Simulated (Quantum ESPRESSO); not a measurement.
## Bands by layer and vacuum level of bilayer T-TaS2

Wanted: the bands by layer, the work function or ionisation potential, and valence spectra of bilayer T-TaS2. The plain 1×1 cell leaves out the charge-density wave that the real sheet forms. Spin–orbit coupling is left out of the bands unless a step names it.

Method: DFT, PBEsol, plane waves, ultrasoft GBRV pseudopotentials, scalar-relativistic, in Quantum ESPRESSO 7.5.

The database entry behind the starting cell has ideal inner coordinates that were not refined, so it need not match the best structure at ambient conditions.

### 1. Starting point

The structure is trigonal, space group R-3m (No. 166). The conventional cell has a = 3.320 Å, b = 3.320 Å, c = 18.290 Å, α = 90.00°, β = 90.00°, γ = 120.00°. Ta has 6 S at 2.45 Å nearest. Nearest to S lie 3 Ta at 2.45 Å. Farther neighbours and most contacts between anions are not listed.

### 2. The crystal that the slab is cut from

The crystal itself, as given and without relaxation, is the reference for what the surface changes.

scf.in

```
&control
  calculation = 'scf'
  prefix = 'pes'
  outdir = './tmp'
  pseudo_dir = './pp'
  tprnfor = .true.
  tstress = .true.
/
&system
  ibrav = 0
  nat = 3
  ntyp = 2
  ecutwfc = 40.0
  ecutrho = 200.0
  occupations = 'smearing'
  nbnd = 17
  smearing = 'fd'
  degauss = 0.00147
/
&electrons
  conv_thr = 1.8e-08
  mixing_beta = 0.5
  electron_maxstep = 120
/
ATOMIC_SPECIES
Ta 180.9479 ta_pbesol_v1.uspp.F.UPF
S 32.0600 s_pbesol_v1.4.uspp.F.UPF
CELL_PARAMETERS angstrom
 1.660000000 0.958401447 6.096666667
 -1.660000000 0.958401447 6.096666667
 0.000000000 -1.916802894 6.096666667
ATOMIC_POSITIONS crystal
Ta 0.000000000 0.000000000 0.000000000
S 0.750000000 0.750000000 0.750000000
S 0.250000000 0.250000000 0.250000000
K_POINTS automatic
8 8 8 0 0 0
```

Started as:

```console
OMP_NUM_THREADS=1 mpirun -n 4 pw.x -nk 4 -in scf.in > scf.out
```

The program printed:

```text
Program PWSCF v.7.5 starts

     This program is part of the open-source Quantum ESPRESSO suite
     for quantum simulation of materials; please cite
         "P. Giannozzi et al., J. Phys.:Condens. Matter 21 395502 (2009);
         "P. Giannozzi et al., J. Phys.:Condens. Matter 29 465901 (2017);
         "P. Giannozzi et al., J. Chem. Phys. 152 154105 (2020);
          URL
     in publications or presentations arising from this work. More details at

     Parallel version (MPI & OpenMP), running on       4 processor cores
     Number of MPI processes:                 4
     Threads/MPI process:                     1

     MPI processes distributed on     1 nodes
     153883 MiB available memory on the printing compute node when the environment starts

     Current dimensions of program PWSCF are:
     Max number of different atomic species (ntypx) = 10
     Max number of k-points (npk) =  40000
     Max angular momentum in pseudopotentials (lmaxx) =  4
     Message from routine setup:
     using ibrav=0 with symmetry is DISCOURAGED, use correct ibrav instead

     K-points division:     npool     =       4
     Subspace diagonalization in iterative solution of the eigenvalue problem:
     a serial algorithm will be used

     G-vector sticks info
     --------------------
     sticks:   dense  smooth     PW     G-vecs:    dense   smooth      PW
     Sum        1163     939    313                18741    13439    2643

     Using Slab Decomposition

     bravais-lattice index     =            0
     lattice parameter (alat)  =      12.0770  a.u.
     unit-cell volume          =     392.7316 (a.u.)^3
     number of atoms/cell      =            3
     number of atomic types    =            2
     number of electrons       =        25.00
     number of Kohn-Sham states=           17
     kinetic-energy cutoff     =      40.0000  Ry
     charge density cutoff     =     200.0000  Ry
     scf convergence threshold =      1.8E-08
     mixing beta               =       0.5000
     number of iterations used =            8  plain     mixing
     Exchange-correlation= SLA  PW   PSX  PSC
                           (   1   4  10   8   0   0   0)

     celldm(1)=  12.077032  celldm(2)=   0.000000  celldm(3)=   0.000000
     celldm(4)=   0.000000  celldm(5)=   0.000000  celldm(6)=   0.000000

     crystal axes: (cart. coord. in units of alat)
               a(1) = (   0.259745   0.149964   0.953962 )
               a(2) = (  -0.259745   0.149964   0.953962 )
               a(3) = (   0.000000  -0.299927   0.953962 )

     reciprocal axes: (cart. coord. in units 2 pi/alat)
               b(1) = (  1.924967  1.111380  0.349420 )
               b(2) = ( -1.924967  1.111380  0.349420 )
               b(3) = ( -0.000000 -2.222760  0.349420 )

     PseudoPot. # 1 for Ta read from file:
     ./pp/ta_pbesol_v1.uspp.F.UPF
     Pseudo is Ultrasoft + core correction, Zval = 13.0
     Generated by new atomic code, or converted to UPF format
     Using radial grid of  921 points,  7 beta functions with:
                l(1) =   0
                l(2) =   0
                l(3) =   1
                l(4) =   1
                l(5) =   2
                l(6) =   2
                l(7) =   3
     Q(r) pseudized with  6 coefficients,  rinner =    1.300   1.300   1.300
                                                       1.300   1.300   1.300
                                                       1.300

     PseudoPot. # 2 for S  read from file:
     ./pp/s_pbesol_v1.4.uspp.F.UPF
     Pseudo is Ultrasoft + core correction, Zval =  6.0
     Generated by new atomic code, or converted to UPF format
     Using radial grid of  907 points,  6 beta functions with:
                l(1) =   0
                l(2) =   0
                l(3) =   1
                l(4) =   1
                l(5) =   2
                l(6) =   2
     Q(r) pseudized with  8 coefficients,  rinner =    1.300   1.300   1.300
                                                       1.300   1.300

     atomic species   valence    mass     pseudopotential
     Ta               13.00   180.94790     Ta( 1.00)
     S                 6.00    32.06000     S ( 1.00)

     12 Sym. Ops., with inversion, found

   Cartesian axes

     site n.     atom                  positions (alat units)
         1        Ta     tau(   1) = (   0.0000000   0.0000000   0.0000000  )
         2        S      tau(   2) = (  -0.0000000   0.0000000   2.1464146  )
         3        S      tau(   3) = (   0.0000000   0.0000000   0.7154715  )

     number of k points=    65  Fermi-Dirac smearing, width (Ry)=  0.0015
                       cart. coord. in units 2pi/alat
        k(    1) = (   0.0000000   0.0000000   0.0000000), wk =   0.0039062
        k(    2) = (  -0.0000000  -0.2778450   0.0436775), wk =   0.0234375
        k(    3) = (  -0.0000000  -0.5556901   0.0873550), wk =   0.0234375
        k(    4) = (  -0.0000000  -0.8335351   0.1310325), wk =   0.0234375
        k(    5) = (   0.0000000   1.1113802  -0.1747100), wk =   0.0117188
        k(    6) = (  -0.2406209  -0.1389225   0.0873550), wk =   0.0234375
        k(    7) = (  -0.2406209  -0.4167676   0.1310325), wk =   0.0468750
        k(    8) = (  -0.2406209  -0.6946126   0.1747100), wk =   0.0468750
        k(    9) = (  -0.2406209   1.2503027  -0.1310325), wk =   0.0468750
        k(   10) = (  -0.2406209   0.9724577  -0.0873550), wk =   0.0468750
        k(   11) = (  -0.2406209   0.6946126  -0.0436775), wk =   0.0468750
        k(   12) = (  -0.2406209   0.4167676   0.0000000), wk =   0.0234375
        k(   13) = (  -0.4812417  -0.2778450   0.1747100), wk =   0.0234375
        k(   14) = (  -0.4812417  -0.5556901   0.2183874), wk =   0.0468750
        k(   15) = (  -0.4812417   1.3892252  -0.0873550), wk =   0.0468750
        k(   16) = (  -0.4812417   1.1113802  -0.0436775), wk =   0.0468750
[...]
k(   58) = (   1.4437252   0.2778450  -0.1747100), wk =   0.0234375
        k(   59) = (   1.2031043   0.6946126  -0.1747100), wk =   0.0234375
        k(   60) = (   0.0000000   0.0000000   0.3930974), wk =   0.0078125
        k(   61) = (   0.0000000   1.9449153   0.0873550), wk =   0.0234375
        k(   62) = (   0.0000000   1.6670703   0.1310325), wk =   0.0234375
        k(   63) = (   1.6843461   0.9724577  -0.2183874), wk =   0.0234375
        k(   64) = (   1.6843461   0.6946126  -0.1747100), wk =   0.0234375
        k(   65) = (   0.0000000   0.0000000  -0.5241299), wk =   0.0039062

     Dense  grid:    18741 G-vectors     FFT dimensions: (  60,  60,  60)

[...]
6.2571   7.1067   7.7562   8.5718  10.3379  11.1831  11.9552  13.7576
    14.3781

          k =-0.2406-0.6946 0.1747 (  1670 PWs)   bands (ev):

   -58.5247 -25.1688 -25.0166 -24.9582  -3.3722  -2.7764   4.5699   5.0389
     5.6300   6.4207   7.3304   7.8609  10.1328  11.7729  12.9414  13.5246
    15.2640

          k =-0.2406 1.2503-0.1310 (  1675 PWs)   bands (ev):

[...]
15.4689

          k =-0.2406 0.9725-0.0874 (  1674 PWs)   bands (ev):

[...]
15.6196

          k =-0.2406 0.6946-0.0437 (  1680 PWs)   bands (ev):

[...]
15.5845

          k =-0.2406 0.4168 0.0000 (  1673 PWs)   bands (ev):

[...]
14.4268

          k =-0.4812-0.2778 0.1747 (  1673 PWs)   bands (ev):

[...]
14.5216

          k =-0.4812-0.5557 0.2184 (  1681 PWs)   bands (ev):

[...]
15.5709

          k =-0.4812 1.3892-0.0874 (  1675 PWs)   bands (ev):

[...]
15.6981

          k =-0.4812 1.1114-0.0437 (  1670 PWs)   bands (ev):

[...]
k =-0.4812 0.8335 0.0000 (  1678 PWs)   bands (ev):

[...]
k =-0.7219-0.4168 0.2621 (  1689 PWs)   bands (ev):

[...]
k =-0.7219 1.5281-0.0437 (  1674 PWs)   bands (ev):

[...]
k =-0.7219 1.2503 0.0000 (  1668 PWs)   bands (ev):

[...]
k = 0.9625 0.5557-0.3494 (  1680 PWs)   bands (ev):

[...]
k =-0.0000 0.0000 0.1310 (  1685 PWs)   bands (ev):

[...]
k =-0.0000-0.2778 0.1747 (  1679 PWs)   bands (ev):

[...]
k =-0.0000-0.5557 0.2184 (  1676 PWs)   bands (ev):

[...]
k = 0.0000 1.3892-0.0874 (  1679 PWs)   bands (ev):

[...]
k = 0.0000 1.1114-0.0437 (  1675 PWs)   bands (ev):

[...]
k = 0.0000 0.8335 0.0000 (  1677 PWs)   bands (ev):

[...]
k = 0.0000 0.5557 0.0437 (  1672 PWs)   bands (ev):

[...]
k =-0.2406-0.1389 0.2184 (  1681 PWs)   bands (ev):

[...]
k =-0.2406-0.4168 0.2621 (  1682 PWs)   bands (ev):

[...]
k =-0.2406 1.5281-0.0437 (  1669 PWs)   bands (ev):

[...]
k =-0.2406 1.2503 0.0000 (  1682 PWs)   bands (ev):

[...]
k =-0.2406 0.9725 0.0437 (  1676 PWs)   bands (ev):

[...]
k =-0.2406 0.6946 0.0874 (  1685 PWs)   bands (ev):

[...]
k =-0.4812-0.2778 0.3057 (  1684 PWs)   bands (ev):

[...]
k =-0.4812 1.6671 0.0000 (  1678 PWs)   bands (ev):

[...]
k =-0.4812 1.3892 0.0437 (  1676 PWs)   bands (ev):

[...]
k =-0.4812 1.1114 0.0874 (  1668 PWs)   bands (ev):

[...]
k =-0.4812 0.8335 0.1310 (  1674 PWs)   bands (ev):

[...]
k = 1.2031 0.6946-0.3057 (  1691 PWs)   bands (ev):

[...]
k = 1.2031 0.4168-0.2621 (  1676 PWs)   bands (ev):

[...]
k = 1.2031 0.1389-0.2184 (  1669 PWs)   bands (ev):

[...]
k = 1.2031-0.1389-0.1747 (  1672 PWs)   bands (ev):

[...]
k = 0.9625 0.5557-0.2184 (  1684 PWs)   bands (ev):

[...]
k = 0.9625 0.2778-0.1747 (  1678 PWs)   bands (ev):

[...]
k = 0.7219 0.4168-0.1310 (  1681 PWs)   bands (ev):

[...]
k =-0.0000 0.0000 0.2621 (  1685 PWs)   bands (ev):

[...]
k =-0.0000-0.2778 0.3057 (  1687 PWs)   bands (ev):

[...]
k = 0.0000 1.6671 0.0000 (  1679 PWs)   bands (ev):

[...]
k = 0.0000 1.3892 0.0437 (  1675 PWs)   bands (ev):

[...]
k = 0.0000 1.1114 0.0874 (  1678 PWs)   bands (ev):

[...]
k =-0.2406-0.1389 0.3494 (  1691 PWs)   bands (ev):

[...]
k =-0.2406 1.8060 0.0437 (  1689 PWs)   bands (ev):

[...]
k =-0.2406 1.5281 0.0874 (  1676 PWs)   bands (ev):

[...]
k =-0.2406 1.2503 0.1310 (  1676 PWs)   bands (ev):

[...]
k = 1.4437 0.8335-0.2621 (  1682 PWs)   bands (ev):

[...]
k = 1.4437 0.5557-0.2184 (  1681 PWs)   bands (ev):

[...]
k = 1.4437 0.2778-0.1747 (  1680 PWs)   bands (ev):

[...]
15.3305

          k = 1.2031 0.6946-0.1747 (  1679 PWs)   bands (ev):

[...]
15.2151

          k = 0.0000 0.0000 0.3931 (  1673 PWs)   bands (ev):

[...]
14.4068

          k = 0.0000 1.9449 0.0874 (  1691 PWs)   bands (ev):

[...]
14.4292

          k = 0.0000 1.6671 0.1310 (  1689 PWs)   bands (ev):

   -58.5284 -25.1062 -24.9808 -24.9747  -3.6872  -3.0838   4.5675   5.3494
     6.0790   6.6102   7.9166   8.1940   9.5523  11.9230  12.3788  13.7872
    14.6278

          k = 1.6843 0.9725-0.2184 (  1686 PWs)   bands (ev):

   -58.5336 -24.9974 -24.9912 -24.9540  -4.3018  -3.2363   4.6176   5.4412
     6.4817   7.4880   7.9947   8.7947  10.3479  11.1237  11.7274  13.8467
    14.3849

          k = 1.6843 0.6946-0.1747 (  1692 PWs)   bands (ev):

   -58.5299 -25.0677 -24.9832 -24.9765  -3.8555  -3.1544   4.8793   5.1102
     6.3114   7.0397   7.3907   8.2330  10.5700  10.9097  12.5172  13.9614
    14.0945

          k = 0.0000 0.0000-0.5241 (  1674 PWs)   bands (ev):

   -58.5357 -25.0059 -24.9430 -24.9430  -4.5413  -3.2910   4.3688   6.3636
     6.3636   6.6295   9.5250   9.5250  10.3514  10.3514  11.1413  14.4240
    14.4240

     the Fermi energy is    10.1519 ev

!    total energy              =    -190.01086689 Ry
     estimated scf accuracy    <          6.8E-09 Ry
     smearing contrib. (-TS)   =      -0.00021050 Ry
     internal energy E=F+TS    =    -190.01065639 Ry

     The total energy is F=E-TS. E is the sum of the following terms:
     one-electron contribution =     -64.99998181 Ry
     hartree contribution      =      41.87349132 Ry
     xc contribution           =     -58.80595171 Ry
     ewald contribution        =    -108.07821419 Ry

     convergence has been achieved in   9 iterations

     negative rho (up, down):  9.778E-02 0.000E+00

     Forces acting on atoms (cartesian axes, Ry/au):

     atom    1 type  1   force =     0.00000000    0.00000000    0.00000000
     atom    2 type  2   force =     0.00000000    0.00000000    0.00994090
     atom    3 type  2   force =    -0.00000000    0.00000000   -0.00994090

     Total force =     0.014059     Total SCF correction =     0.000265

     Computing stress (Cartesian axis) and pressure

     negative rho (up, down):  9.778E-02 0.000E+00
          total   stress  (Ry/bohr**3)                   (kbar)     P=        7.84
   0.00003070   0.00000000  -0.00000000            4.52        0.00       -0.00
   0.00000000   0.00003070  -0.00000000            0.00        4.52       -0.00
  -0.00000000   0.00000000   0.00009847           -0.00        0.00       14.49

     XML data file, charge density, pseudopotentials, collected wavefunctions

     Called by init_run:

     Called by electrons:

     Called by c_bands:

     Called by *egterg:

     Called by h_psi:
                                        0.00s GPU  (     659 calls)

     General routines

     Parallel routines

=------------------------------------------------------------------------------=
   JOB DONE.
=------------------------------------------------------------------------------=
```

Run time: 14 s. Hardware: 4 MPI ranks of Intel Xeon 6975P-C (Granite Rapids), shared host.

This step gave:

* free energy: -2585.2295 eV
* Fermi energy: 10.15 eV
* pressure: 0.784 GPa

The run ends at a pressure of 0.78 GPa, with forces up to 0.26 eV/Å.

(Continued in part 2 of 5.)

[Logs are printed without paths, hosts, clocks, repeated set-up lines and the standing remarks that a program may print on its own settings, such as how far it seeks lower states.]

[Hosts, paths, dates, database ids (printed as entryN), source tags and the programs' standing remarks are cut or masked in the printed files.]

[Maps of the electrostatic potential energy from the unnamed code leave out the sawtooth potential of an applied field or a dipole correction, so their vacuum need not be flat; work functions include it.]
